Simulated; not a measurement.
## The antisite C_Si (site 2) in SiC (P6_3mc) at charge 0

Aim: the structure, spin and electronic states of C_Si (site 2) in SiC (P6_3mc) with charge 0. The model is a cell of 108 host atoms with 1 Si taken out and 1 C put in.

Method: plane-wave PAW DFT, r2SCAN; relaxation and single points of a defect supercell.

## Step 1: The structure

The cell holds 108 atoms: 53 Si and 55 C. Cell: a = 9.236 Å, b = 9.236 Å, c = 15.108 Å, α = 90.0°, β = 90.0°, γ = 120.0°. It derives from SiC (space group P6_3mc). Nearest the centre at fractional (0.556, 0.444, 0.667): C51 at 0.00 Å, C45 at 1.88 Å, C93 at 1.88 Å, C57 at 1.88 Å, C59 at 1.89 Å, Si15 at 3.08 Å, Si39 at 3.08 Å, Si3 at 3.08 Å.

The host's dielectric constants go in as inputs: (7.09, 7.09, 7.35) for the electrons alone, (10.43, 10.43, 10.95) with the ions, computed on the host (DFPT, PBEsol, on the r2SCAN cell), and a cell off the functional's own equilibrium shifts the ionic part.

The cell's shortest repeat is 9.2 Å.

## Step 2: Relaxing the atoms, r2SCAN

Random displacements of about 0.05 Å break the site symmetry at the start, so that the relaxation can reach a distorted minimum if there is one. Forces are taken at one point at (¼, ¼, ¼).

The input, q0.relax/input.yaml:

```yaml
crystal:
  lattice:
    - [9.23599493, 0.0, 0.0]
    - [-4.61799746, 7.99860624, 0.0]
    - [0.0, 0.0, 15.1078644]
  atoms:
    - { symbol: Si, position: [0.11111111, 0.22222222, 0.8329854] }
    - { symbol: Si, position: [0.22222222, 0.11111111, 0.3329854] }
    - { symbol: Si, position: [0.22222222, 0.11111111, 0.66650102] }
[... 5 atom lines left out ...]
    - { symbol: C, position: [0.11111111, 0.22222222, 0.70799668] }
[... 1 atom line left out ...]
    - { symbol: C, position: [0.22222222, 0.11111111, 0.54152848] }
[... 3 atom lines left out ...]
    - { symbol: Si, position: [0.22222222, 0.44444444, 0.66650102] }
[... 5 atom lines left out ...]
    - { symbol: C, position: [0.11111111, 0.55555556, 0.70799668] }
[... 1 atom line left out ...]
    - { symbol: C, position: [0.22222222, 0.44444444, 0.54152848] }
[... 5 atom lines left out ...]
    - { symbol: Si, position: [0.0, 0.66666667, 0.49972248] }
[... 1 atom line left out ...]
    - { symbol: C, position: [0.0, 0.66666667, 0.87436694] }
[... 1 atom line left out ...]
    - { symbol: C, position: [0.11111111, 0.88888889, 0.70799668] }
[... 3 atom lines left out ...]
    - { symbol: Si, position: [0.44444444, 0.22222222, 0.8329854] }
[... 1 atom line left out ...]
    - { symbol: Si, position: [0.55555556, 0.11111111, 0.66650102] }
[... 1 atom line left out ...]
    - { symbol: Si, position: [0.33333333, 0.0, 0.49972248] }
[... 1 atom line left out ...]
    - { symbol: C, position: [0.33333333, 0.0, 0.87436694] }
[... 1 atom line left out ...]
    - { symbol: C, position: [0.44444444, 0.22222222, 0.70799668] }
[... 1 atom line left out ...]
    - { symbol: C, position: [0.55555556, 0.11111111, 0.54152848] }
[... 1 atom line left out ...]
    - { symbol: Si, position: [0.44444444, 0.55555556, 0.8329854] }
    - { symbol: Si, position: [0.55555556, 0.44444444, 0.3329854] }
    - { symbol: C, position: [0.55555556, 0.44444444, 0.66650102] }
[... 1 atom line left out ...]
    - { symbol: Si, position: [0.33333333, 0.33333333, 0.49972248] }
[... 1 atom line left out ...]
    - { symbol: C, position: [0.33333333, 0.33333333, 0.87436694] }
    - { symbol: C, position: [0.33333333, 0.33333333, 0.37436694] }
    - { symbol: C, position: [0.44444444, 0.55555556, 0.70799668] }
[... 1 atom line left out ...]
    - { symbol: C, position: [0.55555556, 0.44444444, 0.54152848] }
[... 3 atom lines left out ...]
    - { symbol: Si, position: [0.55555556, 0.77777778, 0.66650102] }
[... 1 atom line left out ...]
    - { symbol: Si, position: [0.33333333, 0.66666667, 0.49972248] }
[... 1 atom line left out ...]
    - { symbol: C, position: [0.33333333, 0.66666667, 0.87436694] }
[... 1 atom line left out ...]
    - { symbol: C, position: [0.44444444, 0.88888889, 0.70799668] }
[... 1 atom line left out ...]
    - { symbol: C, position: [0.55555556, 0.77777778, 0.54152848] }
[... 1 atom line left out ...]
    - { symbol: Si, position: [0.77777778, 0.22222222, 0.8329854] }
[... 7 atom lines left out ...]
    - { symbol: C, position: [0.77777778, 0.22222222, 0.70799668] }
[... 3 atom lines left out ...]
    - { symbol: Si, position: [0.77777778, 0.55555556, 0.8329854] }
[... 1 atom line left out ...]
    - { symbol: Si, position: [0.88888889, 0.44444444, 0.66650102] }
[... 1 atom line left out ...]
    - { symbol: Si, position: [0.66666667, 0.33333333, 0.49972248] }
[... 1 atom line left out ...]
    - { symbol: C, position: [0.66666667, 0.33333333, 0.87436694] }
    - { symbol: C, position: [0.66666667, 0.33333333, 0.37436694] }
    - { symbol: C, position: [0.77777778, 0.55555556, 0.70799668] }
[... 1 atom line left out ...]
    - { symbol: C, position: [0.88888889, 0.44444444, 0.54152848] }
[... 1 atom line left out ...]
    - { symbol: Si, position: [0.77777778, 0.88888889, 0.8329854] }
[... 1 atom line left out ...]
    - { symbol: Si, position: [0.88888889, 0.77777778, 0.66650102] }
[... 1 atom line left out ...]
    - { symbol: Si, position: [0.66666667, 0.66666667, 0.49972248] }
[... 1 atom line left out ...]
    - { symbol: C, position: [0.66666667, 0.66666667, 0.87436694] }
    - { symbol: C, position: [0.66666667, 0.66666667, 0.37436694] }
    - { symbol: C, position: [0.77777778, 0.88888889, 0.70799668] }
[... 1 atom line left out ...]
    - { symbol: C, position: [0.88888889, 0.77777778, 0.54152848] }
    - { symbol: C, position: [0.77777778, 0.88888889, 0.04152848] }
  host:
    repeats: [3, 3, 1]
    atoms:
      - { symbol: Si, position: [0.33333333, 0.66666667, 0.8329854] }
      - { symbol: Si, position: [0.66666667, 0.33333333, 0.3329854] }
      # ... 10 more atoms of the perfect host
basis:
  ecutwfc: 500
  xc_grid: 2
hamiltonian:
  xc: r2scan
  pseudopotentials: { kind: paw, paw: { folder: soft_1 } }
kpoints:
  mp_grid: { grid: [1, 1, 1], shift: [0.25, 0.25, 0.25] }
scf:
  occupations: { method: fixed }
  max_iter: 100
output:
  forces: true
  charged_corrections:
    epsilon: [7.09, 7.09, 7.35]
    static_epsilon: [10.43, 10.43, 10.95]
    defect_position: [0.555556, 0.444444, 0.666501]
relax:
  f_tol: 0.02
  max_steps: 80
  random_displacement: { amplitude: 0.05, seed: 8782 }
checkpoint:
  write: "../q0.relax.run"
  compress: false
  write_wavefunctions: true
  write_every: 100000
```

The run is started by

```
$ dft run input.yaml --threads 8 --pin off --max-ram 15073MiB --backend cpu --events-out ev --progress --plain --runs-dir out
```

Numbers of over 12 decimals in the logs are rounded to 6 here.

Log:

```text
[... repeated set-up lines and file paths are left out, and long positions are rounded to six places ...]
Engine: dft, aarch64-unknown-linux-gnu
Pseudopotentials: kind: paw
Pseudopotential: Si, paw, valence charge 4, recommended cutoff 500 eV (meta_gga), soft_1/Si.paw
Pseudopotential: C, paw, valence charge 4, recommended cutoff 500 eV (meta_gga), soft_1/C.paw
Functional definition: r2SCAN
  parameter k0 = 0.174
  parameter k1 = 0.065
  parameter a1 = 4.9479
  exchange = r2scan_x(k0 = k0, k1 = k1, a1 = a1)
  correlation = r2scan_c
Crystal: 108 atoms, lattice volume = 1116.095 Å³
Basis set: ecut = 500 eV, 28399 PW (Γ), exchange–correlation on 144×144×240 points (8 copies of the dense FFT grid, shifted against one another)
Bands: 324, of which v1, the nominal top of the filled ones, is band 216 counted from 1 (215 counted from 0)
Symmetry: 1 space group operations
k-points: 1
Non-local potential: Si, projectors of the file, l = 0: 2, l = 1: 2, l = 2: 1
Non-local potential: C, projectors of the file, l = 0: 2, l = 1: 2, l = 2: 1
PAW form: soft (Blöchl's): semilocal exchange-correlation on the pseudo side does not see the compensation charge
PAW frozen core: Si, regenerated for the run's functional (the file was generated under x = pbe(κ = 0.804, μ = 0.219515), c = pbe(β = 0.066725))
PAW frozen core: C, regenerated for the run's functional (the file was generated under x = pbe(κ = 0.804, μ = 0.219515), c = pbe(β = 0.066725))
PAW one-centre angular grid: Si, 302 points (default); XC on 160 Gauss nodes
PAW one-centre angular grid: C, 302 points (default); XC on 219 of its mesh's 2255 points in the sphere
Initial density: superposition of atomic densities (chi_scale 0.1, normalization cell, long waves kept (reshape's long-wave potential 0.25 eV rms))
Initial wavefunctions: pseudopotential atomic-orbital guess
Functional: x = r2scan, c = r2scan; τ floored in thin density (d = 2e-4 eV/Å³)
SCF iter   1: F=—  HF=-47798.801433 eV  |F-HF|=—  |Δ(HF+E_count)|=         —  Δρ=1.32e-1  dr2=2.44e2  dr2_τ=2.72e1  ethr=3.10e-3  ⟨swp⟩=5.0  Hψ=1107  notcnv=0  defer=106
preconditioner: auto → Resta (q_TF=auto, 2.329 Å⁻¹)  ε∞=3.9  [insulator: Δε(μ)=3.519 eV  Ē_g=13.621 eV  n_scr=244 (ndim 8)  ℏωp=23.1 eV  f_vac=0.000  ε∞_Penn≈3.9]
SCF iter   2: F=—  HF=-47738.624610 eV  |F-HF|=—  |Δ(HF+E_count)|=    6.02e1  Δρ=4.91e-2  dr2=2.49e1  dr2_τ=2.88e0  ethr=3.10e-3  ⟨swp⟩=3.0  Hψ=678  notcnv=0  defer=103
SCF iter   3: F=—  HF=-47740.117793 eV  |F-HF|=—  |Δ(HF+E_count)|=    1.49e0  Δρ=1.93e-2  dr2=2.87e0  dr2_τ=1.37e-1  ethr=3.10e-3  ⟨swp⟩=2.0  Hψ=427  notcnv=0  defer=104
SCF iter   4: F=—  HF=-47740.685985 eV  |F-HF|=—  |Δ(HF+E_count)|=   5.68e-1  Δρ=6.11e-3  dr2=5.76e-1  dr2_τ=7.44e-2  ethr=6.65e-4  ⟨swp⟩=3.0  Hψ=422  notcnv=0  defer=106
SCF iter   5: F=—  HF=-47740.595945 eV  |F-HF|=—  |Δ(HF+E_count)|=   9.00e-2  Δρ=1.12e-3  dr2=9.69e-3  dr2_τ=8.31e-4  ethr=1.33e-4  ⟨swp⟩=3.0  Hψ=422  notcnv=0  defer=106
SCF iter   6: F=—  HF=-47740.598126 eV  |F-HF|=—  |Δ(HF+E_count)|=   2.18e-3  Δρ=2.58e-4  dr2=8.41e-4  dr2_τ=4.95e-5  ethr=2.24e-6  ⟨swp⟩=2.0  Hψ=530  notcnv=0  defer=106
SCF iter   7: F=—  HF=-47740.598256 eV  |F-HF|=—  |Δ(HF+E_count)|=   1.30e-4  Δρ=6.87e-5  dr2=4.34e-5  dr2_τ=3.11e-6  ethr=1.95e-7  ⟨swp⟩=2.0  Hψ=438  notcnv=0  defer=106
SCF iter   8: F=-47740.598263 eV  HF=-47740.598265 eV  |F-HF|=1.69e-6  |Δ(HF+E_count)|=   8.39e-6  Δρ=1.61e-5  dr2=3.57e-6  dr2_τ=3.58e-7  ethr=2.31e-9  ⟨swp⟩=4.0  Hψ=922  notcnv=0
SCF 1 converged in 8 iterations: F = -47740.598263 eV  dr2 = 3.57e-6
  greatest PAW one-centre occupation: 0.669 electrons in one spin orbital (limit 2), on the C atom at site 22 (counted from 0), in its partial waves of l = 0
relax step   1: F+E_penalty+E_count = -47740.59826295 eV  Δ(F+E_penalty+E_count) = +0.000e0 eV  max|allowed force component| = 2.389e0 eV/Å  Δτ_max = 0.0000 Å  (8 SCF iters, dr2 threshold 1.00e-5 eV, accepted)
[... the SCF cycles and remarks between the steps are left out from here to the last step ...]
relax step   2: F+E_penalty+E_count = -47743.85832813 eV  Δ(F+E_penalty+E_count) = -3.260e0 eV  max|allowed force component| = 1.399e0 eV/Å  Δτ_max = 0.1456 Å  (6 SCF iters, dr2 threshold 1.00e-4 eV, accepted)
relax step   3: F+E_penalty+E_count = -47744.85971399 eV  Δ(F+E_penalty+E_count) = -1.001e0 eV  max|allowed force component| = 2.960e-1 eV/Å  Δτ_max = 0.1017 Å  (6 SCF iters, dr2 threshold 1.00e-4 eV, accepted)
relax step   4: F+E_penalty+E_count = -47744.87178594 eV  Δ(F+E_penalty+E_count) = -1.207e-2 eV  max|allowed force component| = 1.817e-1 eV/Å  Δτ_max = 0.0218 Å  (5 SCF iters, dr2 threshold 5.47e-6 eV, accepted)
relax step   5: F+E_penalty+E_count = -47744.87515918 eV  Δ(F+E_penalty+E_count) = -3.373e-3 eV  max|allowed force component| = 1.789e-2 eV/Å  Δτ_max = 0.0095 Å  (4 SCF iters, dr2 threshold 2.06e-6 eV, accepted)
iter 1 solved again at ethr=2.18e-10 eV; its pass at ethr=3.10e-3 eV (dr2=9.42e-7 eV) is discarded
SCF iter   1: F=—  HF=-47744.875159 eV  |F-HF|=—  |Δ(HF+E_count)|=         —  Δρ=9.80e-6  dr2=9.42e-7  dr2_τ=9.11e-8  ethr=2.18e-10  ⟨swp⟩=1.0  Hψ=730  notcnv=0  defer=103
SCF iter   2: F=—  HF=-47744.875159 eV  |F-HF|=—  |Δ(HF+E_count)|=   1.47e-7  Δρ=5.48e-6  dr2=2.75e-7  dr2_τ=8.65e-9  ethr=2.18e-10  ⟨swp⟩=2.0  Hψ=369  notcnv=0  defer=103
SCF iter   3: F=-47744.875159 eV  HF=-47744.875159 eV  |F-HF|=4.12e-9  |Δ(HF+E_count)|=   1.46e-7  Δρ=1.61e-6  dr2=2.71e-8  dr2_τ=3.54e-9  ethr=2.31e-11  ⟨swp⟩=4.0  Hψ=922  notcnv=0
SCF 6 converged in 3 iterations: F = -47744.875159 eV  dr2 = 2.71e-8
relax step   6: F+E_penalty+E_count = -47744.87515939 eV  Δ(F+E_penalty+E_count) = -2.113e-7 eV  max|allowed force component| = 1.778e-2 eV/Å  Δτ_max = 0.0000 Å  (3 SCF iters, accepted)
NSCF: frozen V_eff on 1 k-points
the band table was solved once a step of the walk had ended and its energy, with any forces and stress, was formed, with the checks that follow a solve (1731 applications of the Hamiltonian). They found nothing against the state; [...]
iter 1 solved again at ethr=6.30e-12 eV; its pass at ethr=3.10e-3 eV (dr2=2.72e-8 eV) is discarded
SCF iter   1: F=—  HF=-47744.875159 eV  |F-HF|=—  |Δ(HF+E_count)|=         —  Δρ=1.61e-6  dr2=2.72e-8  dr2_τ=3.54e-9  ethr=6.30e-12  ⟨swp⟩=1.0  Hψ=900  notcnv=0
SCF iter   2: F=-47744.875159 eV  HF=-47744.875159 eV  |F-HF|=4.35e-9  |Δ(HF+E_count)|=   5.49e-9  Δρ=8.93e-7  dr2=7.97e-9  dr2_τ=3.06e-10  ethr=6.29e-12  ⟨swp⟩=4.0  Hψ=761  notcnv=0
SCF 7 converged in 2 iterations: F = -47744.875159 eV  dr2 = 7.97e-9
NSCF: frozen V_eff on 1 k-points
the band table was solved once a step of the walk had ended and its energy, with any forces and stress, was formed, with the checks that follow a solve (1037 applications of the Hamiltonian). They found nothing against the state; [...]
SCF converged after 2 iterations
Free energy (F): -47744.875159 eV
Harris-Foulkes:  -47744.875159 eV  (|F-HF|=4.35e-9)
Internal energy: -47744.875159 eV  (E = F + TS)
E sigma→0 (E₀):  -47744.875159 eV
Fermi energy:    9.068145 eV
--- Per-component energies (eV) ---
  E_band       = 1331.167618
  E_kinetic    = 7222.216551
  E_local      = -5229.280522  (includes V_loc(G=0)·N_el)
  E_nonlocal   = 2376.947682
  E_hartree    = 1765.881669
  E_xc         = -5460.625088
  E_vxc        = -6359.668190  (∫ρ·V_xc dr)
  E_paw        = -33054.620302  (= ΣΔE_a)
  E_vpaw       = -507.534186  (= ΣTr[D̂ρ^β])
  E_aug_tail   = 0.000792  (compensation charges beyond the density's cutoff)
  E_vtau       = 296.722171  (kinetic-family band-sum trace: ∫τ·v_τ [+ j·A + Jᵃ·Aᵃ] dr)
  E_ewald      = -15359.982424
  E_core_change = -5.413518  (= ΣΔE_core)
  E_smearing   = -0.000000  (= −TS)
  E_closure    = 0.000000  (closes the sum)
  Σ components = -47744.875159   (vs F -47744.875159, Δ=0.00e0)
--- Forces (eV/Å), atoms counted from 1 ---
  atom   1  Si     0.00098717     0.00169980    -0.00672339
  atom   2  Si    -0.00292952     0.00166420     0.00611037
  atom   3  Si     0.00276097     0.00349200     0.00124897
  [... 11 atoms left out ...]
  atom  15  Si     0.00308843    -0.00350654     0.00030771
  [... 23 atoms left out ...]
  atom  39  Si    -0.00666439     0.00689344     0.00163730
  [... 5 atoms left out ...]
  atom  45  C      0.00906662    -0.00078462    -0.01158286
  [... 5 atoms left out ...]
  atom  51  C     -0.00257613     0.00418277    -0.00302275
  [... 5 atoms left out ...]
  atom  57  C     -0.00023156     0.00118867    -0.00070200
  [... 1 atom left out ...]
  atom  59  C      0.00269886    -0.01769394     0.00994179
  [... 3 atoms left out ...]
  atom  63  Si    -0.00048630    -0.00064512     0.00081672
  [... 29 atoms left out ...]
  atom  93  C      0.00241623    -0.00606209     0.00899198
  [... 5 atoms left out ...]
  atom  99  Si    -0.00157980    -0.00110161     0.00144297
  [... 9 atoms left out ...]
  max |Σ_I F_I| component: 5.07e-2 eV/Å
--- Band table (eV) ---
  k-point 0: bands = ["-6.6526", "-6.3326", "-6.1130", "-5.9915", [... 316 left out ...] "17.9755", "17.9937", "18.0395", "18.0678"]
--- Relaxed structure (6 steps of the walk, 6 accepted, 0 SCFs on fresh bases) ---
  F+E_penalty+E_count = -47744.87515939 eV   max|allowed force component| = 1.778e-2 eV/Å
  atoms:
    - { symbol: Si, position: [0.111413, 0.221882, 0.832633] }
    - { symbol: Si, position: [0.222140, 0.112118, 0.333654] }
    - { symbol: Si, position: [0.225092, 0.115527, 0.665681] }
    [... 11 atoms left out ...]
    - { symbol: Si, position: [0.225140, 0.443151, 0.665654] }
    [... 23 atoms left out ...]
    - { symbol: Si, position: [0.556997, 0.115757, 0.665662] }
    [... 5 atoms left out ...]
    - { symbol: C, position: [0.456095, 0.244838, 0.703493] }
    [... 5 atoms left out ...]
    - { symbol: C, position: [0.555392, 0.444580, 0.665896] }
    [... 5 atoms left out ...]
    - { symbol: C, position: [0.455722, 0.544231, 0.703402] }
    [... 1 atom left out ...]
    - { symbol: C, position: [0.555330, 0.444869, 0.554932] }
    [... 3 atoms left out ...]
    - { symbol: Si, position: [0.556822, 0.774808, 0.665661] }
    [... 29 atoms left out ...]
    - { symbol: C, position: [0.755101, 0.543814, 0.703420] }
    [... 5 atoms left out ...]
    - { symbol: Si, position: [0.884417, 0.774841, 0.665656] }
    [... 9 atoms left out ...]
```

Wall time 1.8 min (8 threads of Arm Neoverse V1, shared host); peak memory 3.1 GiB.

Step by step:

```csv
step,energy less that of the first step (eV),largest force component (eV/Å)
1,0.0000,2.3895
2,-3.2601,1.3989
3,-4.2615,0.2960
4,-4.2735,0.1817
5,-4.2769,0.0179
6,-4.2769,0.0178
```

The atoms that moved most (Å, from the sites as typed, ahead of the random displacement, the mean shift of all atoms taken out):

```csv
atom,dx,dy,dz,length
C59,-0.002,0.002,0.205,0.205
C57,0.158,-0.092,-0.067,0.195
C93,-0.154,-0.095,-0.067,0.193
C45,0.005,0.180,-0.066,0.192
Si49,0.038,-0.022,-0.037,0.058
Si89,-0.020,0.012,0.051,0.056
Si101,-0.005,-0.015,0.051,0.054
Si53,0.010,0.013,0.051,0.053
```

The largest force component ends at 0.0178 eV/Å, within the tolerance of 0.02 eV/Å. The energy fell by 4.28 eV, counted from the randomly displaced start.

Neighbours of C51 at the end:

| atom | distance (Å) |
| --- | --- |
| C59 | 1.676 |
| C57 | 1.692 |
| C93 | 1.695 |
| C45 | 1.696 |
| Si89 | 3.023 |
| Si101 | 3.027 |
| Si53 | 3.028 |
| Si49 | 3.029 |
| Si85 | 3.035 |
| Si37 | 3.035 |
| Si63 | 3.043 |
| Si15 | 3.044 |
| Si39 | 3.044 |
| Si87 | 3.044 |
| Si99 | 3.045 |
| Si3 | 3.045 |

Among the atoms that came to bonding distance: C45–C51 1.70 Å (from 1.88); C57–C51 1.69 Å (from 1.88); C59–C51 1.68 Å (from 1.89).

(Continued in part 2 of 2.)

[Logs are printed without paths, hosts, clocks, repeated set-up lines and the standing remarks that a program may print on its own settings, such as how far it seeks lower states.]

[Hosts, paths, dates, database ids (printed as entryN), source tags and the programs' standing remarks are cut or masked in the printed files.]

[A defect's name tells the site on which it was built; relaxed atoms can leave that site.]

[For some hosts the program warned that the k-mesh of the response run may be too coarse for force constants and the static dielectric constant; such warnings are not shown here.]
